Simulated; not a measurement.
# hcp Co(0001) / hcp Ru(0001) interface: transmission and 2AR, part 2 of 3

Wanted: 2AR for the hcp Co(0001) / hcp Ru(0001) interface, at several levels. Experiment: current-perpendicular-to-plane resistances of sputtered multilayers at 4.2 K give 2AR* = 1 fΩ m² and a spin-asymmetry γ = -0.2 (J. Bass, CPP magnetoresistance of magnetic multilayers: a critical review, arXiv:1511.07387 (2015), Table 13). Those interfaces are textured, rough and intermixed over some layers.

unnamed code; plane-wave DFT, PBE, PAW files, collinear spin; ballistic transport by layer matching (Landauer), zero bias (the session's first sound run).

So far: Starting point; Transmission: PBE.

### 2. Transmission: PBE (continued)

ELF in the ca plane at fractional y = 0.667, with atoms of Co and Ru within 0.2 Å of it. It is the smooth field of the valence electrons, not physical close to the nuclei.

Ten even steps from '0' (0.16) to '9' (0.94), each cell a mean:
```
10000011001100000110011134201111111013310111
10000011001100000110011134201111111013310111
01000010000100001000001122111123211112211112
01100100341010011024201111111256531111111135
10222203894012221179710211110353551111111145
10222203894012121179710211110353551111111145
00100101452011011035301111111255631111111135
01000010000000001000001122111123311112211113
```
Columns run along c (16.0 Å, from fractional 0.29 to 0.61 of the cell), rows up along a (2.6 Å). Atoms in or near the plane, at fractional coordinates: Co at (0.36, 0.33), Co at (0.43, 0.33), Ru at (0.52, 0.33), Ru at (0.61, 0.33).

Electrostatic potential energy in the ca plane at fractional y = 0.667, with atoms of Co and Ru within 0.2 Å of it. With pseudopotentials it is smooth inside the atoms' cores, unlike the true potential.

Values in eV, 5 rows by 16 columns, each cell a mean:
```
 19   2  20  20  15   5  21  21   9  -5  20  17  20  -4   9  19
 18  11  17   8  17  12  14  11  14   6  18  -2  18   6  14  10
 10  21   3 -30  17  21  -9 -20  19  19   6 -49   5  19  20 -20
  8  21  -1 -36  16  21 -14 -27  20  20   3 -54   1  20  20 -26
 16  14  13  -4  18  15   8   2  16  10  15 -20  15  11  16   1
```
Columns run along c (16.0 Å, from fractional 0.29 to 0.61 of the cell; values clipped at the 3rd and 97th percentile), rows up along a (2.6 Å). Atoms in or near the plane, at fractional coordinates: Co at (0.36, 0.33), Co at (0.43, 0.33), Ru at (0.52, 0.33), Ru at (0.61, 0.33).

The larger of the two leads' potential steps is 5.3 meV from period to period, small in itself. The program estimates the junction's conductance to 2.3 % from the k-mesh, 0.2 % from the leads' distance from neutral and 9.7 % from their steps.

### 3. Resistance: PBE

This step: plane-wave DFT, PBE, PAW files, collinear spin; ballistic transport by layer matching (Landauer), zero bias; specific resistance of one interface, 1/T less the mean of the leads' 1/N.

This step gave:

```yaml
area_resistance: 0.5556 fΩ m²
t_over_the_leads_mean_channel_count: 0.5027
spin_asymmetry_gamma: -0.6309 (R down - R up) / (R down + R up)
twice_the_interface_resistance_2ar_or_2ar_star_for_magnets: 1.846 fΩ m²
```

2AR*, the mean of the two spins' resistances, is 1.85 fΩ m² here, against 1 measured.

By hand, with means over the energies near the Fermi level: RA per spin = A (h/e²)(1/T − ½[1/N₁ + 1/N₂]); spin up: 5.880×10⁻²⁰ m² × 25 813 Ω × (1/0.3173 − ½[1/0.6413 + 1/1.288]) = 3.01 fΩ m²; spin down: 5.880×10⁻²⁰ m² × 25 813 Ω × (1/0.8195 − ½[1/1.305 + 1/1.288]) = 0.681 fΩ m². The spins conduct in parallel, so 1/RA = 1/3.01 + 1/0.681 and RA = 0.556 fΩ m²; γ = (0.681 − 3.01)/(0.681 + 3.01) = -0.63, and 2AR* = (3.01 + 0.681)/2 = 1.85 fΩ m².

### 4. Transmission: PBE, coarse mesh, least span asked of the mesh across the current 40 Å

The same cell on a mesh a third as fine shows what a quick run would give. To save time only the energies from -0.06 to 0.06 eV are solved. The mesh is 18×18 and the cutoff, the files' own for this level, 420 eV.

This step: plane-wave DFT, PBE, PAW files, collinear spin; ballistic transport by layer matching (Landauer), zero bias.

input.yaml reads:

```yaml
crystal:
  lattice:
    - [2.6056, 0.0, 0.0]
    - [-1.3028, 2.2565157921, 0.0]
    - [0.0, 0.0, 50.3903564422]
  atoms:
    - { symbol: Co, position: [0.0, 0.0, 0.019845067], spin: 2.0 }
    - { symbol: Co, position: [0.3333333333, 0.6666666667, 0.0573605206], spin: 2.0 }
    - { symbol: Co, position: [0.0, 0.0, 0.0948759741], spin: 2.0 }
    - { symbol: Co, position: [0.3333333333, 0.6666666667, 0.1323914277], spin: 2.0 }
    - { symbol: Co, position: [0.0, 0.0, 0.1699068813], spin: 2.0 }
    - { symbol: Co, position: [0.3333333333, 0.6666666667, 0.2074223348], spin: 2.0 }
    - { symbol: Co, position: [0.0, 0.0, 0.2449377884], spin: 2.0 }
    - { symbol: Co, position: [0.3333333333, 0.6666666667, 0.282453242], spin: 2.0 }
    - { symbol: Co, position: [0.0, 0.0, 0.3199686956], spin: 2.0 }
    - { symbol: Co, position: [0.3333333333, 0.6666666667, 0.3574841491], spin: 2.0 }
    - { symbol: Co, position: [0.0, 0.0, 0.3949996027], spin: 2.0 }
    - { symbol: Co, position: [0.3333333333, 0.6666666667, 0.4325150563], spin: 2.0 }
    - { symbol: Ru, position: [0.0, 0.0, 0.4741817229] }
    - { symbol: Ru, position: [0.3333333333, 0.6666666667, 0.5199996027] }
    - { symbol: Ru, position: [0.0, 0.0, 0.5658174825] }
    - { symbol: Ru, position: [0.3333333333, 0.6666666667, 0.6116353622] }
    - { symbol: Ru, position: [0.0, 0.0, 0.657453242] }
    - { symbol: Ru, position: [0.3333333333, 0.6666666667, 0.7032711217] }
    - { symbol: Ru, position: [0.0, 0.0, 0.7490890015] }
    - { symbol: Ru, position: [0.3333333333, 0.6666666667, 0.7949068813] }
    - { symbol: Ru, position: [0.0, 0.0, 0.840724761] }
    - { symbol: Ru, position: [0.3333333333, 0.6666666667, 0.8865426408] }
    - { symbol: Ru, position: [0.0, 0.0, 0.9323605206] }
    - { symbol: Ru, position: [0.3333333333, 0.6666666667, 0.9781784003] }
magnetization:
  spin_polarized: true
kpoints:
  mp_grid: { grid: [16, 16, 1] }
hamiltonian:
  xc: pbe
scf:
  occupations: { method: fermi_dirac, width: 0.1 }
output:
  transmission:
    leads: [[5, 7], [17, 19]]
    kmesh: [18, 18]
    e_range: [-0.06, 0.06]
    de: 0.04
  write_potential: true
  write_density: true
  volumetric_format: npy
```

Command:

```console
$ dft run input.yaml --threads 4 --pin off --max-ram 15360MiB --backend cpu --events-out ev --progress --plain --runs-dir out
```

Numbers of over 12 decimals in the logs are rounded to 6 here.

The program printed:

```text
[...]
Crystal: 24 atoms, lattice volume = 296.274 Å³
Basis set: ecut = 420 eV, 5935 PW (Γ)
Bands: 252, of which v1, the nominal top of the filled ones, is band 198 counted from 1 (197 counted from 0)
Symmetry: 12 space group operations
[...]
k-points: 30 of 256
[...]
Starting moments: Σ|m| = 24 μB on 12 of 24 sites
[...]
SCF iter   1: F=—  HF=-132055.208097 eV  |F-HF|=—  |Δ(HF+E_count)|=         —  Δρ=6.39e-2 (↑6.39e-2 ↓6.10e-2)  dr2=7.15e2  dr2_m=9.54e-1  M=18.756 μB ∫|m|=19.855 μB  β_m=0.30  ethr=3.10e-3  ⟨swp⟩=4.7  Hψ=44753  notcnv=0  defer=653
[...]
SCF iter  23: F=-132055.279058 eV  HF=-132055.279058 eV  |F-HF|=7.34e-8  |Δ(HF+E_count)|=  1.46e-10  Δρ=1.42e-6 (↑6.60e-7 ↓1.42e-6)  dr2=7.44e-8  dr2_m=5.37e-10  M=18.894 μB ∫|m|=21.147 μB  ethr=2.53e-11  ⟨swp⟩=8.0  Hψ=46692  notcnv=0
SCF 1 converged in 23 iterations: F = -132055.279058 eV  dr2 = 7.44e-8
[...]
transmission: 357 of 3552 steps passed
transmission: 713 of 3552 steps passed
[...]
transmission: 3552 of 3552 steps passed
SCF converged after 23 iterations
Magnetization: 18.8945 μB (207.4472 up, 188.5528 down)
Absolute magnetization: 21.1582 μB (∫|ρ↑−ρ↓|, with the PAW one-centre terms)
[...]
Per-site moments (μB) at R_I (Å): [(1.487796, 0.996572), (1.689975, 0.996572), (1.688720, 0.996572), (1.691856, 0.996572), (1.690533, 0.996572), (1.691022, 0.996572), (1.691022, 0.996572), (1.690533, 0.996572), (1.691856, 0.996572), (1.688720, 0.996572), (1.689975, 0.996572), (1.487796, 0.996572), (-0.00704511, 1.065445), (-0.029319, 1.074810), (0.00300686, 1.074810), (-0.00682234, 1.074810), (0.00429835, 1.074810), (0.00182354, 1.074810), (0.00182354, 1.074810), (0.00429835, 1.074810), (-0.00682234, 1.074810), (0.00300686, 1.074810), (-0.029319, 1.074810), (-0.00704511, 1.065445)]
Free energy (F): -132055.279058 eV
[...]
Internal energy: -132054.462097 eV  (E = F + TS)
E sigma→0 (E₀):  -132054.870577 eV
Entropy (-TS):   -0.816961 eV (-34.040 meV/atom)
Fermi energy:    21.124566 eV
[...]
--- Band table (eV; the first three rows and the last of 60) ---
  k-point 0 ↑: bands = [... 194 lower, 19.7622, 19.8120, 19.8598, 19.9536, 19.9536, 20.1150, 20.1150, 20.2392, ... 50 higher]
  k-point 1 ↑: bands = [... 194 lower, 19.6082, 19.7523, 19.7840, 19.9132, 19.9403, 19.9452, 20.0072, 20.0626, ... 50 higher]
  k-point 2 ↑: bands = [... 194 lower, 19.5066, 19.5532, 19.5693, 19.5746, 19.5856, 19.6951, 19.7400, 19.8846, ... 50 higher]
  k-point 29 ↓: bands = [... 194 lower, 21.9887, 22.0341, 22.0717, 22.1065, 22.1135, 22.1239, 22.1340, 22.1565, ... 50 higher]
--- Transmission ---
  basis      : 55 plane waves across, 48 finite elements along
  points     : 37, standing for a mesh of 18 x 18
[...]
channels       : 7.253086e-1 up, 1.345679e0 down
    conductance    : none, the energies end too early or step too widely for 300 K: set another output.transmission.e_range or a lower de, or, where they end at an eighth of basis.ecutwfc, a higher one
    slowest decay  : 0.0715 /Å at (0.2222, 0.0000)
[...]
channels       : 1.339506e0 up, 1.339506e0 down
[...]
slowest decay  : 0.0390 /Å at (0.2778, 0.2222)
  junction   : crystal 0 to crystal 1, 12.09 to 32.67 Å
    transmission   : 3.266657e-1 up, 8.800199e-1 down
[...]
```

Wall time 4.5 min (4 threads of Arm Neoverse V1, shared host); peak memory 3.8 GiB.

The run finished; it serves as a test, and its numbers are not taken as the result.

### 5. Resistance: PBE, coarse mesh

This step: plane-wave DFT, PBE, PAW files, collinear spin; ballistic transport by layer matching (Landauer), zero bias; specific resistance of one interface, 1/T less the mean of the leads' 1/N.

Numbers from this step:

```yaml
area_resistance: 0.5281 fΩ m²
t_over_the_leads_mean_channel_count: 0.5044
spin_asymmetry_gamma: -0.6528 (R down - R up) / (R down + R up)
twice_the_interface_resistance_2ar_or_2ar_star_for_magnets: 1.841 fΩ m²
```

2AR*, the mean of the two spins' resistances, is 1.84 fΩ m² here, against 1.85 in the first run; 50.4 % of the two leads' mean channel count pass, 50.3 % before.

### 6. Transmission: LDA

The functional changes to LDA at the same atoms, which shifts d bands against the Fermi level. To save time only the energies from -0.06 to 0.06 eV are solved. The mesh is 54×54 and the cutoff, the files' own for this level, 420 eV.

This step: plane-wave DFT, LDA, PAW files, collinear spin; ballistic transport by layer matching (Landauer), zero bias.

input.yaml: that of step 4 with these lines changed.

```diff
@@ -35,3 +35,3 @@
 hamiltonian:
-  xc: pbe
+  xc: lda
 scf:
@@ -41,3 +41,3 @@
     leads: [[5, 7], [17, 19]]
-    kmesh: [18, 18]
+    kmesh: [54, 54]
     e_range: [-0.06, 0.06]
```

The program printed:

```text
[...]
Crystal: 24 atoms, lattice volume = 296.274 Å³
Basis set: ecut = 420 eV, 5935 PW (Γ)
Bands: 252, of which v1, the nominal top of the filled ones, is band 198 counted from 1 (197 counted from 0)
Symmetry: 12 space group operations
[...]
k-points: 30 of 256
[...]
Starting moments: Σ|m| = 24 μB on 12 of 24 sites
[...]
SCF iter   1: F=—  HF=-129851.740310 eV  |F-HF|=—  |Δ(HF+E_count)|=         —  Δρ=7.56e-2 (↑7.56e-2 ↓6.52e-2)  dr2=7.83e2  dr2_m=1.90e0  M=17.870 μB ∫|m|=18.747 μB  β_m=0.30  ethr=3.10e-3  ⟨swp⟩=4.7  Hψ=45001  notcnv=0  defer=652
[...]
SCF iter  23: F=-129848.942503 eV  HF=-129848.942503 eV  |F-HF|=5.47e-8  |Δ(HF+E_count)|=   1.85e-9  Δρ=4.57e-7 (↑1.95e-7 ↓4.57e-7)  dr2=5.49e-8  dr2_m=5.82e-11  M=18.137 μB ∫|m|=19.703 μB  ethr=2.53e-11  ⟨swp⟩=8.1  Hψ=47042  notcnv=0
SCF 1 converged in 23 iterations: F = -129848.942503 eV  dr2 = 5.49e-8
[...]
transmission: 2605 of 26016 steps passed
transmission: 5205 of 26016 steps passed
[...]
transmission: 26016 of 26016 steps passed
SCF converged after 23 iterations
Magnetization: 18.1369 μB (207.0684 up, 188.9316 down)
Absolute magnetization: 19.7101 μB (∫|ρ↑−ρ↓|, with the PAW one-centre terms)
[...]
Per-site moments (μB) at R_I (Å): [(1.358526, 0.996572), (1.604356, 0.996572), (1.607918, 0.996572), (1.611497, 0.996572), (1.611321, 0.996572), (1.611900, 0.996572), (1.611900, 0.996572), (1.611321, 0.996572), (1.611497, 0.996572), (1.607918, 0.996572), (1.604356, 0.996572), (1.358526, 0.996572), (-0.011945, 1.065445), (-0.022705, 1.074810), (0.00175025, 1.074810), (-0.0046741, 1.074810), (0.00388369, 1.074810), (0.00155179, 1.074810), (0.00155179, 1.074810), (0.00388369, 1.074810), (-0.0046741, 1.074810), (0.00175025, 1.074810), (-0.022705, 1.074810), (-0.011945, 1.065445)]
Free energy (F): -129848.942503 eV
[...]
Internal energy: -129848.100124 eV  (E = F + TS)
E sigma→0 (E₀):  -129848.521314 eV
Entropy (-TS):   -0.842379 eV (-35.099 meV/atom)
Fermi energy:    20.742499 eV
[...]
--- Band table (eV; the first three rows and the last of 60) ---
  k-point 0 ↑: bands = [... 194 lower, 19.4881, 19.4960, 19.4960, 19.6911, 19.6911, 19.8558, 19.8558, 19.9825, ... 50 higher]
  k-point 1 ↑: bands = [... 194 lower, 19.3130, 19.4851, 19.5138, 19.5992, 19.6198, 19.6818, 19.7269, 19.7722, ... 50 higher]
  k-point 2 ↑: bands = [... 194 lower, 19.1251, 19.2640, 19.2812, 19.2831, 19.3044, 19.4216, 19.4660, 19.6127, ... 50 higher]
  k-point 29 ↓: bands = [... 194 lower, 21.5706, 21.6403, 21.6494, 21.6563, 21.6676, 21.6682, 21.6998, 21.7112, ... 50 higher]
--- Transmission ---
  basis      : 55 plane waves across, 48 finite elements along
  points     : 271, standing for a mesh of 54 x 54
[...]
channels       : 6.258573e-1 up, 1.334705e0 down
[...]
slowest decay  : 0.0135 /Å at (0.2222, 0.0000)
[...]
channels       : 1.292867e0 up, 1.292867e0 down
[...]
slowest decay  : 0.0217 /Å at (0.2778, 0.2593)
  junction   : crystal 0 to crystal 1, 12.09 to 32.67 Å
    transmission   : 3.074815e-1 up, 8.830413e-1 down
[...]
```

Elapsed: 5.8 min, on 4 threads; peak memory 3.8 GiB; 22 min of CPU time.

This step gave:

* free energy: -129848.9425 eV
* energy at zero smearing: -129848.5213 eV
* Fermi energy: 20.74 eV
* magnetization: 18.14 μB
* absolute magnetization: 19.71 μB
* step of the lead's potential: 5.5 meV
* step of the upper lead's potential: 2.7 meV

Per spin. Table of transmission, zone mean by energy, zero at the Fermi level:

```
energy (eV)   T up  T down
    -0.0600  0.292   0.862
    -0.0200  0.307   0.883
     0.0200  0.323   0.871
     0.0600  0.323   0.866
```

Nearest the Fermi level spin up passes 0.307 of 0.626 channels of the lower lead and spin down 0.883 of 1.33.

Between step 2 and this run (LDA) the value for the absolute magnetization moves from 21.2 μB to 19.7 μB (-7 %).

### 7. Resistance: LDA

This step: plane-wave DFT, LDA, PAW files, collinear spin; ballistic transport by layer matching (Landauer), zero bias; specific resistance of one interface, 1/T less the mean of the leads' 1/N.

Numbers from this step:

```
area resistance                                           : 0.4893 fΩ m²
T over the leads' mean channel count                      : 0.5222
spin asymmetry γ                                          : -0.6814 (R down - R up) / (R down + R up)
twice the interface resistance (2AR, or 2AR* for magnets) : 1.827 fΩ m²
```

2AR*, the mean of the two spins' resistances, is 1.83 fΩ m² here, against 1.85 in the first run; 52.2 % of the two leads' mean channel count pass, 50.3 % before.

### 8. Transmission: r2SCAN, cutoff 500 eV

The same with r2SCAN, the dearer rung. To save time only the energies from -0.06 to 0.06 eV are solved. The mesh is 54×54 and the cutoff, the files' own for this level, 500 eV.

This step: plane-wave DFT, r2SCAN, PAW files, collinear spin; ballistic transport by layer matching (Landauer), zero bias.

input.yaml: that of step 6 with these lines changed.

```diff
@@ -35,3 +35,3 @@
 hamiltonian:
-  xc: lda
+  xc: r2scan
 scf:
```

Total energies of two functionals don't compare. The cutoff isn't typed and follows the default for these files.

The program printed:

```text
[...]
Crystal: 24 atoms, lattice volume = 296.274 Å³
Basis set: ecut = 500 eV, 7587 PW (Γ), exchange–correlation on 80×80×1500 points (64 copies of the dense FFT grid, shifted against one another)
Bands: 252, of which v1, the nominal top of the filled ones, is band 198 counted from 1 (197 counted from 0)
Symmetry: 12 space group operations
[...]
k-points: 30 of 256
[...]
Starting moments: Σ|m| = 24 μB on 12 of 24 sites
[...]
SCF iter   1: F=—  HF=-132260.259790 eV  |F-HF|=—  |Δ(HF+E_count)|=         —  Δρ=6.62e-2 (↑5.19e-2 ↓6.62e-2)  dr2=6.29e2  dr2_τ=4.34e-1  dr2_m=1.36e0  M=21.871 μB ∫|m|=23.481 μB  β_m=1.00  ethr=3.10e-3  ⟨swp⟩=5.0  Hψ=46060  notcnv=0  defer=672
[...]
SCF iter  27: F=-132263.736754 eV  HF=-132263.736754 eV  |F-HF|=3.63e-8  |Δ(HF+E_count)|=   1.15e-8  Δρ=9.83e-7 (↑6.36e-7 ↓9.83e-7)  dr2=4.28e-8  dr2_τ=4.92e-11  dr2_m=4.73e-10  M=21.160 μB ∫|m|=25.436 μB  ethr=2.48e-11  ⟨swp⟩=8.3  Hψ=46939  notcnv=0
SCF 1 converged in 27 iterations: F = -132263.736754 eV  dr2 = 4.28e-8
[...]
transmission: 2607 of 26016 steps passed
transmission: 5207 of 26016 steps passed
[...]
transmission: 26016 of 26016 steps passed
this state was not tested for a lower state beside it, because the mixer in use, unlike msr1, does not test its closes by its own steps (another_mixer; see scf.mixing.algorithm and scf.lower_state_search)
SCF converged after 27 iterations
Magnetization: 21.1603 μB (208.5801 up, 187.4199 down)
Absolute magnetization: 25.4613 μB (∫|ρ↑−ρ↓|, with the PAW one-centre terms)
[...]
Per-site moments (μB) at R_I (Å): [(1.879216, 0.996572), (1.938572, 0.996572), (1.919389, 0.996572), (1.917939, 0.996572), (1.916522, 0.996572), (1.917114, 0.996572), (1.917114, 0.996572), (1.916522, 0.996572), (1.917939, 0.996572), (1.919389, 0.996572), (1.938572, 0.996572), (1.879216, 0.996572), (0.028084, 1.065445), (-0.066267, 1.074810), (0.013166, 1.074810), (-0.017663, 1.074810), (0.00280997, 1.074810), (0.00305998, 1.074810), (0.00305998, 1.074810), (0.00280997, 1.074810), (-0.017663, 1.074810), (0.013166, 1.074810), (-0.066267, 1.074810), (0.028084, 1.065445)]
Free energy (F): -132263.736754 eV
[...]
Internal energy: -132262.965438 eV  (E = F + TS)
E sigma→0 (E₀):  -132263.351096 eV
Entropy (-TS):   -0.771316 eV (-32.138 meV/atom)
Fermi energy:    21.081258 eV
[...]
--- Band table (eV; the first three rows and the last of 60) ---
  k-point 0 ↑: bands = [... 194 lower, 18.9788, 19.1531, 19.1531, 19.3060, 19.3060, 19.4226, 19.4226, 19.5021, ... 50 higher]
  k-point 1 ↑: bands = [... 194 lower, 19.0195, 19.1110, 19.1416, 19.1625, 19.1813, 19.2861, 19.2922, 19.3121, ... 50 higher]
  k-point 2 ↑: bands = [... 194 lower, 19.0235, 19.0436, 19.0876, 19.1266, 19.1429, 19.2189, 19.2462, 19.3284, ... 50 higher]
  k-point 29 ↓: bands = [... 194 lower, 22.0782, 22.1355, 22.1788, 22.2461, 22.3065, 22.3217, 22.3530, 22.3747, ... 50 higher]
--- Transmission ---
  basis      : 61 plane waves across, 48 finite elements along
  points     : 271, standing for a mesh of 54 x 54
[...]
channels       : 7.390261e-1 up, 1.424554e0 down
[...]
slowest decay  : 0.0159 /Å at (0.1296, 0.0926)
[...]
channels       : 1.313443e0 up, 1.296982e0 down
[...]
slowest decay  : 0.0224 /Å at (0.2778, 0.2593)
  junction   : crystal 0 to crystal 1, 12.09 to 32.67 Å
    transmission   : 3.544246e-1 up, 6.577498e-1 down
[...]
```

Wall time 11 min (4 threads); peak memory 5.2 GiB; 41 min of CPU time.

This step gave:

```
free energy                        : -132263.7368 eV
energy at zero smearing            : -132263.3511 eV
Fermi energy                       : 21.08 eV
magnetization                      : 21.16 μB
absolute magnetization             : 25.46 μB
step of the lead's potential       : 5.9 meV
step of the upper lead's potential : 5.7 meV
```

Per spin. Table of transmission, zone mean by energy, zero at the Fermi level:

```
energy (eV)   T up  T down
    -0.0600  0.335   0.639
    -0.0200  0.354   0.658
     0.0200  0.363   0.662
     0.0600  0.356   0.647
```

Nearest the Fermi level spin up passes 0.354 of 0.739 channels of the lower lead and spin down 0.658 of 1.42.

Between step 2 and this run (r2SCAN and cutoff 500 eV) the value for the absolute magnetization moves from 21.2 μB to 25.5 μB (+20 %).

### 9. Resistance: r2SCAN

This step: plane-wave DFT, r2SCAN, PAW files, collinear spin; ballistic transport by layer matching (Landauer), zero bias; specific resistance of one interface, 1/T less the mean of the leads' 1/N.

This step gave:

```
area resistance                                           : 0.8251 fΩ m²
T over the leads' mean channel count                      : 0.4280
spin asymmetry γ                                          : -0.3893 (R down - R up) / (R down + R up)
twice the interface resistance (2AR, or 2AR* for magnets) : 1.945 fΩ m²
```

2AR*, the mean of the two spins' resistances, is 1.94 fΩ m² here, against 1.85 in the first run; 42.8 % of the two leads' mean channel count pass, 50.3 % before.

(Part 2 of 3 ends here.)

[Logs are printed without paths, hosts, clocks, repeated set-up lines and the standing remarks that a program may print on its own settings, such as how far it seeks lower states.]

[Hosts, paths, dates, database ids (printed as entryN), source tags and the programs' standing remarks are cut or masked in the printed files.]
